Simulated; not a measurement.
# Electron–phonon renormalisation of the gap of ZnO (zincite), part 6 of 7

How does the gap of ZnO (zincite) change when the atoms vibrate?

DFT PBE, scalar-relativistic, plane waves, PAW.

So far, highest frequency (cm⁻¹): step 15 (phonons, k-mesh 10×10×6, q mesh 2×2×1) 533; step 20 (k-mesh 9×9×6, q mesh 3×3×2) 544.

## 23. Another volume, V/V0 0.985

A slightly different volume, for the modes' and the gap's change with it.

This step: DFT PBE, scalar-relativistic, plane waves, PAW.

System of this step: ZnO (zincite). Symmetry: P6_3mc, No. 186, hexagonal system. Conventional cell: a = 3.233 Å, b = 3.233 Å, c = 5.180 Å, α = 90.00°, β = 90.00°, γ = 120.00°. Nearest to Zn lie 4 O at 1.97 Å. O has 4 Zn at 1.97 Å nearest. Farther neighbours and most contacts between anions are not listed.

The input, input.yaml:

```yaml
crystal:
  lattice:
    - [3.2329793869, 0.0, 0.0]
    - [-1.6164896934, 2.7998422789, 0.0]
    - [0.0, 0.0, 5.1795492168]
  atoms:
    - { symbol: Zn, position: [0.3333333333, 0.6666666667, 0.4989844649] }
    - { symbol: Zn, position: [0.6666666667, 0.3333333333, -0.0010155351] }
    - { symbol: O, position: [0.6666666667, 0.3333333333, 0.3800255351] }
    - { symbol: O, position: [0.3333333333, 0.6666666667, 0.8800255351] }
kpoints:
  mp_grid: { grid: [9, 9, 6] }
hamiltonian:
  xc: pbe
scf:
  occupations: { method: fixed }
output:
  forces: true
  stress: true
  eigenvalues: true
  write_density: true
  write_potential: true
  elf: true
  volumetric_format: npy
relax:
  adjacent_minimum: "off"
  f_tol: 0.001
  max_steps: 60
  cell: { stress_tol: 0.01, fix: [volume] }
```

Started as:

```console
dft run input.yaml --threads 4 --pin off --max-ram 16384MiB --backend cpu --events-out ev --progress --plain --runs-dir out
```

Numbers of over 12 decimals in the logs are rounded to 6 here.

The program printed:

```text
[...]
Crystal: 4 atoms, lattice volume = 46.884 Å³
Basis set: ecut = 420 eV, 941 PW (Γ), exchange–correlation on 48×48×72 points (8 copies of the dense FFT grid, shifted against one another)
Bands: 22, of which v1, the nominal top of the filled ones, is band 18 counted from 1 (17 counted from 0)
Symmetry: 12 space group operations
[...]
k-points: 48 of 486 (time reversal used)
[...]
SCF iter   1: F=—  HF=-7773.638778 eV  |F-HF|=—  |Δ(HF+E_count)|=         —  Δρ=7.15e-4  dr2=7.67e-5  ethr=1.77e-3  ⟨swp⟩=5.2  Hψ=4239  notcnv=0  defer=87
[...]
SCF iter   6: F=-7773.640174 eV  HF=-7773.640174 eV  |F-HF|=5.98e-8  |Δ(HF+E_count)|=   5.16e-7  Δρ=1.36e-5  dr2=6.93e-8  ethr=2.78e-10  ⟨swp⟩=11.1  Hψ=8339  notcnv=0
SCF 1 converged in 6 iterations: F = -7773.640174 eV  dr2 = 6.93e-8
[...]
relax step   1: F+E_penalty+E_count = -7773.64017413 eV  Δ(F+E_penalty+E_count) = +0.000e0 eV  max|allowed force component| = 1.218e-3 eV/Å  Δτ_max = 0.0000 Å  P = +7.243 GPa  Ω = 46.884 Å³  fix = [volume]  reactions: volume +7.243 GPa  (6 SCF iters, dr2 threshold 1.00e-7 eV, accepted)
[...]
SCF iter   3: F=-7773.640439 eV  HF=-7773.640439 eV  |F-HF|=5.57e-8  |Δ(HF+E_count)|=   1.47e-6  Δρ=1.85e-5  dr2=1.55e-7  ethr=1.11e-9  ⟨swp⟩=9.1  Hψ=8295  notcnv=0
SCF 2 converged in 3 iterations: F = -7773.640439 eV  dr2 = 1.55e-7
[...]
relax step   2: F+E_penalty+E_count = -7773.64043903 eV  Δ(F+E_penalty+E_count) = -2.649e-4 eV  max|allowed force component| = 6.630e-3 eV/Å  Δτ_max = 0.0013 Å  P = +7.248 GPa  Ω = 46.884 Å³  fix = [volume]  reactions: volume +7.248 GPa  (3 SCF iters, dr2 threshold 4.00e-7 eV, accepted)
[...]
SCF iter   5: F=-7773.640586 eV  HF=-7773.640586 eV  |F-HF|=1.25e-8  |Δ(HF+E_count)|=   1.05e-7  Δρ=8.17e-6  dr2=2.59e-8  ethr=2.94e-10  ⟨swp⟩=8.5  Hψ=7576  notcnv=0
SCF 3 converged in 5 iterations: F = -7773.640586 eV  dr2 = 2.59e-8
  Residual-converged pass: ⟨swp⟩=1.0  Hψ=1250  notcnv=0  max |occ|·‖R‖ = 7.1e-9 eV (tolerance 1.0e-8 eV)  dr2=2.59e-8  dr2_onsite=1.87e-8  max |Δocc| = 0.0e0
relax step   3: F+E_penalty+E_count = -7773.64058648 eV  Δ(F+E_penalty+E_count) = -1.474e-4 eV  max|allowed force component| = 1.068e-2 eV/Å  Δτ_max = 0.0022 Å  P = +7.251 GPa  Ω = 46.884 Å³  fix = [volume]  reactions: volume +7.251 GPa  (5 SCF iters, dr2 threshold 1.06e-7 eV, accepted)
[...]
relax step   4: F+E_penalty+E_count = -7773.64060141 eV  Δ(F+E_penalty+E_count) = -1.493e-5 eV  max|allowed force component| = 5.320e-3 eV/Å  Δτ_max = 0.0016 Å  P = +7.251 GPa  Ω = 46.884 Å³  fix = [volume]  reactions: volume +7.251 GPa  (6 SCF iters, dr2 threshold 1.27e-8 eV, accepted)
[...]
relax step   5: F+E_penalty+E_count = -7773.64060570 eV  Δ(F+E_penalty+E_count) = -4.291e-6 eV  max|allowed force component| = 4.105e-5 eV/Å  Δτ_max = 0.0005 Å  P = +7.251 GPa  Ω = 46.884 Å³  energy of the carried Pulay correction = -3.635e-17 eV  fix = [volume]  reactions: volume +7.251 GPa  (5 SCF iters, dr2 threshold 4.62e-9 eV, accepted)
[...]
relax step   6: F+E_penalty+E_count = -7773.64052473 eV  Δ(F+E_penalty+E_count) = +8.097e-5 eV  max|allowed force component| = 2.109e-4 eV/Å  Δτ_max = 0.0000 Å  P = +7.251 GPa  Ω = 46.884 Å³  fix = [volume]  reactions: volume +7.251 GPa  stress off target by 4.28e-2 GPa on what of the cell is left free  SCF on the basis re-selected at this cell (its energy is not comparable with the rows above)  (7 SCF iters)
[...]
relax step   7: F+E_penalty+E_count = -7773.64052688 eV  Δ(F+E_penalty+E_count) = -2.152e-6 eV  max|allowed force component| = 1.011e-5 eV/Å  Δτ_max = 0.0004 Å  P = +7.251 GPa  Ω = 46.884 Å³  energy of the carried Pulay correction = -1.348e-6 eV  fix = [volume]  reactions: volume +7.251 GPa  (5 SCF iters, dr2 threshold 4.57e-9 eV, accepted)
[...]
SCF iter   7: F=-7773.640547 eV  HF=-7773.640547 eV  |F-HF|=1.82e-12  |Δ(HF+E_count)|=  8.19e-12  Δρ=8.01e-8  dr2=1.09e-12  ethr=1.00e-12  ⟨swp⟩=7.2  Hψ=5280  notcnv=0
SCF 8 converged in 7 iterations: F = -7773.640547 eV  dr2 = 1.09e-12
relax step   8: F+E_penalty+E_count = -7773.64054678 eV  Δ(F+E_penalty+E_count) = -1.989e-5 eV  max|allowed force component| = 2.954e-5 eV/Å  Δτ_max = 0.0000 Å  P = +7.251 GPa  Ω = 46.884 Å³  fix = [volume]  reactions: volume +7.251 GPa  stress off target by 4.91e-3 GPa on what of the cell is left free  SCF on the basis re-selected at this cell (its energy is not comparable with the rows above)  (7 SCF iters)
basis re-selected at this cell: Δ(F+E_penalty+E_count) = -1.989e-5 eV, ΔP = -0.000 GPa vs the last step (what re-selecting the basis moved, of the pressure what is left beyond the Pulay correction that the steps carried, after the strain that the cell walked since its last selection, with what the two solves' SCF thresholds leave and, on support functions, any second-order correction that the steps lacked; it is no m [...]
SCF converged after 7 iterations
Free energy (F): -7773.640547 eV
[...]
Internal energy: -7773.640547 eV  (E = F + TS)
E sigma→0 (E₀):  -7773.640547 eV
Fermi energy:    7.458865 eV
[...]
--- Forces (eV/Å), atoms counted from 1 ---
  atom   1  Zn    -0.00000000    -0.00000000    -0.00002924
  atom   2  Zn     0.00000000     0.00000000    -0.00002924
  atom   3  O     -0.00000000     0.00000000     0.00002984
  atom   4  O      0.00000000     0.00000000     0.00002984
  max |Σ_I F_I| component: 1.20e-6 eV/Å
--- Stress (GPa, compression-positive) ---
        7.248915      -0.000000       0.000000
       -0.000000       7.248915      -0.000000
        0.000000      -0.000000       7.256275
  P = ⅓ Tr σ = 7.2514 GPa (72.514 kbar)
--- Band table (eV; the first three rows and the last of 48) ---
  k-point 0: bands = [... 14 lower, 6.6495, 7.3637, 7.4589, 7.4589, 8.2754, 12.7606, 15.7025, 20.4716]
  k-point 1: bands = [... 14 lower, 6.7048, 6.8114, 7.4065, 7.4065, 8.9171, 12.5142, 15.9218, 20.4750]
  k-point 2: bands = [... 14 lower, 6.8550, 6.8550, 7.2606, 7.2606, 9.9249, 11.8606, 16.5549, 19.0075]
  k-point 47: bands = [... 14 lower, 4.7275, 4.7275, 6.1766, 6.1766, 15.4961, 15.4961, 15.5321, 15.5321]
--- Relaxed structure (6 steps of the walk, 6 accepted, 2 SCFs on fresh bases) ---
  F+E_penalty+E_count = -7773.64054678 eV   max|allowed force component| = 2.954e-5 eV/Å   (the final SCF, on the basis selected at the relaxed cell)
  cell:  # Å, volume = 46.8844 Å³
    - [3.225311, -2.8798950945179373e-11, 6.0449814509627835e-19]
    - [-1.612655, 2.793201, -4.787661442140258e-19]
    - [9.684651583939325e-19, -3.2654655842663135e-19, 5.204209]
  atoms:
    - { symbol: Zn, position: [0.333333, 0.666667, 0.499955] }
    - { symbol: Zn, position: [0.666667, 0.333333, -4.486510652174274e-5] }
    - { symbol: O, position: [0.666667, 0.333333, 0.379055] }
    - { symbol: O, position: [0.333333, 0.666667, 0.879055] }
```

Elapsed: 5.8 s, on 4 threads of Intel Xeon 6975P-C (Granite Rapids), shared host; peak memory 0.45 GiB.

Relaxation path:

```csv
step,energy less that of the first step (eV),largest force component (eV/Å),pressure (GPa),volume (Å³)
1,0.0000,0.0012,7.24,46.88
2,-0.0003,0.0066,7.25,46.88
3,-0.0004,0.0107,7.25,46.88
4,-0.0004,0.0053,7.25,46.88
5,-0.0004,0.0000,7.25,46.88
6*,-0.0004,0.0002,7.25,46.88
7,-0.0004,0.0000,7.25,46.88
8*,-0.0004,0.0000,7.25,46.88
```

Relaxation steps marked * repeat the geometry before them on a plane-wave basis chosen anew for their cell, so energy and pressure can jump there.

Forces are held to the 12 operations that the run works with; a distortion that breaks them can't arise in this run.

| conventional cell, symmetrised | before | after | change |
| --- | --- | --- | --- |
| a (Å) | 3.233 | 3.225 | -0.2 % |
| b (Å) | 3.233 | 3.225 | -0.2 % |
| c (Å) | 5.180 | 5.204 | +0.5 % |
| volume (Å³/atom) | 11.72 | 11.72 | +0.0 % |

Final coordinates:

```cif
data_structure
_symmetry_space_group_name_H-M 'P 1'
_symmetry_Int_Tables_number 1
_cell_length_a 3.2253
_cell_length_b 3.2253
_cell_length_c 5.2042
_cell_angle_alpha 90.000
_cell_angle_beta 90.000
_cell_angle_gamma 120.000
_cell_volume 46.88
loop_
_atom_site_label
_atom_site_type_symbol
_atom_site_fract_x
_atom_site_fract_y
_atom_site_fract_z
_atom_site_occupancy
Zn1 Zn 0.33333 0.66667 0.49996 1
Zn2 Zn 0.66667 0.33333 0.99996 1
O3 O 0.66667 0.33333 0.37905 1
O4 O 0.33333 0.66667 0.87905 1
```

Numbers from this step:

```
free energy                         : -7773.6405 eV
pressure                            : 7.251 GPa
energy per atom                     : -1943.4101 eV
volume per atom                     : 11.72 Å³/atom
gap on the ground-state mesh        : 0.8165 eV
direct gap on the ground-state mesh : 0.8165 eV
```

Electrostatic potential energy in the ac plane at fractional y = 0.333, with atoms of Zn and O within 0.2 Å of it. With pseudopotentials it is smooth inside the atoms' cores, unlike the true potential.

Values in eV, 22 rows by 14 columns, each cell a mean:
```
  7  10  10  10   9   2 -11 -23 -31 -35 -34 -27 -18  -4
  8  10  10  10   9   5  -5 -17 -24 -28 -26 -21 -11   1
  9  10  11  11  10   8   3  -6 -14 -17 -16 -10  -1   6
 11  11  11  11  11  10   8   5   1  -2  -1   3   7   9
 11  11  11  11  11  11  10   9   8   8   8   8  10  11
 11  11  11  11  11  11  11  11  10  10  10  10  11  11
 10  10  10  10  10  11  11  11  11  11  11  11  11  11
  9   9   8   8   9  10  11  11  11  11  11  11  11  10
  8   6   5   5   7   9  10  11  11  11  11  11  11  10
  7   3   1   1   4   8   9  10  10   9  10  10  10   9
  6   2  -1   0   3   7   9   7  -1  -7  -4   3   8   8
  7   3   1   1   4   7   6  -6 -21 -28 -26 -14   2   8
  8   6   4   5   7   8   2 -17 -32 -36 -35 -26  -7   7
  9   9   8   8   9   9   1 -20 -34 -36 -36 -29  -9   8
 10  10  10  10  10  10   5 -12 -28 -33 -32 -21  -2   9
 11  11  11  11  11  11   9   2 -12 -19 -16  -5   7  11
 11  11  11  11  11  11  10   8   5   2   3   7   9  11
 11  11  11  11  11  10   9   7   3   1   2   5   8   9
 10  11  11  11  10   8   4  -4 -11 -15 -13  -8   0   7
  8  10  11  11   9   6  -4 -15 -23 -26 -25 -20 -10   2
  8  10  11  11   9   3 -11 -22 -30 -34 -33 -27 -17  -4
  7  10  11  10   9   1 -14 -25 -33 -36 -35 -30 -20  -6
```
Columns run along a (3.2 Å; values clipped at the 3rd and 97th percentile), rows up along c (5.2 Å). Atoms in or near the plane, at fractional coordinates: Zn at (0.67, 0.00), O at (0.67, 0.38).

Valence density in the ac plane at fractional y = 0.333, with atoms of Zn and O within 0.2 Å of it. It is the smooth field of the valence electrons, not physical close to the nuclei.

Values in e/Å³, 22 rows by 14 columns, each cell a mean:
```
 0  0  0  0  0  0  1  3 11 23 18  6  2  1
 0  0  0  0  0  0  1  1  3  6  5  2  1  0
 0  0  0  0  0  0  0  1  1  1  1  1  0  0
 0  0  0  0  0  0  0  0  0  0  0  0  0  0
 0  0  0  0  0  0  0  0  0  0  0  0  0  0
 0  0  0  0  0  0  0  0  0  0  0  0  0  0
 0  0  0  0  0  0  0  0  0  0  0  0  0  0
 0  0  0  0  0  0  0  0  0  0  0  0  0  0
 0  0  0  0  0  0  0  0  0  0  0  0  0  0
 0  0  0  0  0  0  0  0  0  1  0  0  0  0
 0  0  0  0  0  0  0  1  1  2  1  1  1  0
 0  0  0  0  0  0  1  2  3  4  3  2  1  1
 0  0  0  0  0  0  1  2  5  6  6  4  2  1
 0  0  0  0  0  0  1  3  5  7  6  4  2  1
 0  0  0  0  0  0  1  2  4  5  5  3  1  1
 0  0  0  0  0  0  0  1  2  3  2  1  1  0
 0  0  0  0  0  0  0  1  1  1  1  1  0  0
 0  0  0  0  0  0  0  0  1  1  1  0  0  0
 0  0  0  0  0  0  0  1  1  1  1  1  0  0
 0  0  0  0  0  0  0  1  3  5  4  2  1  0
 0  0  0  0  0  0  1  3 10 19 15  6  1  0
 0  0  0  0  0  0  1  4 17 37 28 10  2  1
```
Columns run along a (3.2 Å), rows up along c (5.2 Å). Atoms in or near the plane, at fractional coordinates: Zn at (0.67, 0.00), O at (0.67, 0.38).

ELF in the ac plane at fractional y = 0.333, with atoms of Zn and O within 0.2 Å of it. It is the smooth field of the valence electrons, not physical close to the nuclei.

Ten even steps from '0' (0.00) to '9' (0.83):
```
23555311100000011
24666421100000111
35676521111001111
35666531112222112
35665432111221112
34454321111111111
12333211000000001
11111110000000000
01111100000000000
11111110011111000
11111111123433211
11222112356776531
11222113688998752
11121124899999973
21111136999889985
21111147997458996
31111248996347997
31111248998668997
31001247999999986
21000135799999874
10000013456776542
10000011122222211
10000011111111111
11000111110001111
11111112100000111
11222111100000011
12343211100000011
```
Columns run along a (3.2 Å), rows up along c (5.2 Å). Atoms in or near the plane, at fractional coordinates: Zn at (0.67, 0.00), O at (0.67, 0.38).

## 24. Band edges at this volume, V/V0 0.985

The input, input.yaml:

```yaml
crystal:
  lattice:
    - [3.2253108081, 0.0, 0.0]
    - [-1.612655404, 2.7932010949, 0.0]
    - [0.0, 0.0, 5.204208546]
  atoms:
    - { symbol: Zn, position: [0.3333333333, 0.6666666667, 0.4999551349] }
    - { symbol: Zn, position: [0.6666666667, 0.3333333333, -4.48651e-05] }
    - { symbol: O, position: [0.6666666667, 0.3333333333, 0.3790548651] }
    - { symbol: O, position: [0.3333333333, 0.6666666667, 0.8790548651] }
kpoints:
  mp_grid: { grid: [9, 9, 6] }
hamiltonian:
  xc: pbe
scf:
  occupations: { method: gaussian, width: 0.01 }
  n_extra_bands: 10
output:
  eigenvalues: true
  eigenstates: { kpoints: [[0.0, 0.0, 0.0], [0.0, 0.0, 0.0]] }
checkpoint:
  read: start.run
  write: ck
  compress: false
  write_wavefunctions: false
  write_every: 100000
```

The program printed:

```text
[...]
Crystal: 4 atoms, lattice volume = 46.884 Å³
Basis set: ecut = 420 eV, 941 PW (Γ)
Bands: 28, of which v1, the nominal top of the filled ones, is band 18 counted from 1 (17 counted from 0)
Symmetry: 12 space group operations
[...]
k-points: 48 of 486 (time reversal used)
[...]
SCF iter   2: F=-7773.640628 eV  HF=-7773.640628 eV  |F-HF|=4.07e-9  |Δ(HF+E_count)|=   3.87e-9  Δρ=5.29e-6  dr2=3.45e-9  ethr=3.56e-11  ⟨swp⟩=4.0  Hψ=3744  notcnv=0
SCF 1 converged in 2 iterations: F = -7773.640628 eV  dr2 = 3.45e-9
[...]
SCF converged after 2 iterations
Free energy (F): -7773.640628 eV
[...]
Internal energy: -7773.640628 eV  (E = F + TS)
E sigma→0 (E₀):  -7773.640628 eV
Fermi energy:    7.867155 eV
[...]
--- Band table (eV; the first three rows and the last of 48) ---
  k-point 0: bands = [... 14 lower, 6.6494, 7.3637, 7.4588, 7.4588, 8.2754, 12.7607, 15.7025, 20.4716, ... 6 higher]
  k-point 1: bands = [... 14 lower, 6.7048, 6.8114, 7.4064, 7.4064, 8.9171, 12.5142, 15.9218, 20.4750, ... 6 higher]
  k-point 2: bands = [... 14 lower, 6.8550, 6.8550, 7.2605, 7.2605, 9.9249, 11.8606, 16.5549, 19.0074, ... 6 higher]
  k-point 47: bands = [... 14 lower, 4.7275, 4.7275, 6.1766, 6.1766, 15.4960, 15.4960, 15.5320, 15.5320, ... 6 higher]
```

The job ended after 0.73 s (4 threads; peak memory 0.42 GiB; 2.3 s of CPU time).

This step gave:

- free energy: -7773.6406 eV
- energy per atom: -1943.4102 eV

From the run's Fermi level; bands 1 to 18 are filled. Levels at the listed points:

```csv
k1,k2,k3,band 16 (eV),band 17 (eV),band 18 (eV),band 19 (eV),band 20 (eV),band 21 (eV)
0,0,0,-0.5035,-0.4083,-0.4083,0.4082,4.894,7.835
0,0,0,-0.5035,-0.4083,-0.4083,0.4082,4.894,7.835
```

## 25. Phonons, k-mesh 9×9×6, q mesh 3×3×2 (run 2)

input.yaml, the sections that differ from step 24:

```yaml
scf:
  occupations: { method: fixed }
output:
  eigenvalues: true
phonons:
  method: dfpt
  qmesh: [3, 3, 2]
  temperatures: { t_max: 1000, t_step: 50 }
  qpath:
    path:
      - [[0.0, 0.0, 0.0], [0.5, 0.0, 0.0], [0.33333333, 0.33333333, 0.0], [0.0, 0.0, 0.0], [0.0, 0.0, 0.5], [0.5, 0.0, 0.5], [0.33333333, 0.33333333, 0.5], [0.0, 0.0, 0.5]]
      - [[0.5, 0.0, 0.5], [0.5, 0.0, 0.0]]
      - [[0.33333333, 0.33333333, 0.5], [0.33333333, 0.33333333, 0.0]]
    npoints: 10
# crystal, kpoints, hamiltonian: as in step 24
# checkpoint: removed
```

The program printed:

```text
[...]
Crystal: 4 atoms, lattice volume = 46.884 Å³
Basis set: ecut = 420 eV, 941 PW (Γ), exchange–correlation on 48×48×72 points (8 copies of the dense FFT grid, shifted against one another)
Bands: 22, of which v1, the nominal top of the filled ones, is band 18 counted from 1 (17 counted from 0)
Symmetry: 12 space group operations
k-points: 48 of 486 (time reversal used)
[...]
ω (cm⁻¹)  modes    IR ((D/Å)²/amu)
[...]
optical modes at Γ + LO–TO along q̂ = [0.0000, 0.0000, 1.0000]:
      ω (cm⁻¹)  modes    IR ((D/Å)²/amu)
[...]
401.82      2            31.8872
        434.74      2             0.0000
        543.32      1            16.7710
        543.67      1             0.0000
--- Phonons (arbitrary-q DFPT): 6 irreducible q on the 3×3×2 mesh ---
[...]
interpolated dispersion: 94 rows × 12 modes
[...]
[key lines of the parts left out:]
SCF converged after 9 iterations
Free energy (F): -7773.640547 eV
Fermi energy:    7.458865 eV
```

The job ended after 2.3 min (4 threads; peak memory 1.3 GiB; 8.9 min of CPU time).

LO-TO term included. Phonon branches along the path, in cm⁻¹:

```
    point  branch 1  branch 2  branch 3  branch 4  branch 9  branch 10  branch 11  branch 12
        Γ         0         0         0        83       435        435        544        553
  halfway        57        71        99       156       459        492        525        553
        M        80       118       134       157       484        496        546        548
  halfway       109       122       145       158       488        498        535        542
        K       134       136       136       171       485        519        519        529
  halfway        79        80       121       156       468        499        520        550
        Γ         0         0         0        83       435        435        544        553
  halfway        36        36        78        78       430        430        546        546
        A        63        63        63        63       418        418        548        548
  halfway        87        87       108       108       452        452        542        542
        L       106       106       111       111       463        463        553        553
  halfway        94        94       137       137       485        485        544        544
        H        88        88       156       156       509        509        530        530
  halfway       102       102       106       106       458        458        542        542
        A        63        63        63        63       418        418        548        548
jump to L       106       106       111       111       463        463        553        553
  halfway        90       106       128       136       478        480        548        552
        M        80       118       134       157       484        496        546        548
jump to H        88        88       156       156       509        509        530        530
  halfway       112       112       141       167       492        524        526        526
        K       134       136       136       171       485        519        519        529
```

On this path the spectrum ends at 554 cm⁻¹ (between L and M). No branch goes imaginary on this path.

(Part 6 of 7 ends here.)

[Launcher and loader lines and one remark on files are left out of these logs.]

[Logs are printed without paths, hosts, clocks, repeated set-up lines and the standing remarks that a program may print on its own settings, such as how far it seeks lower states.]

[Hosts, paths, dates, database ids (printed as entryN), source tags and the programs' standing remarks are cut or masked in the printed files.]
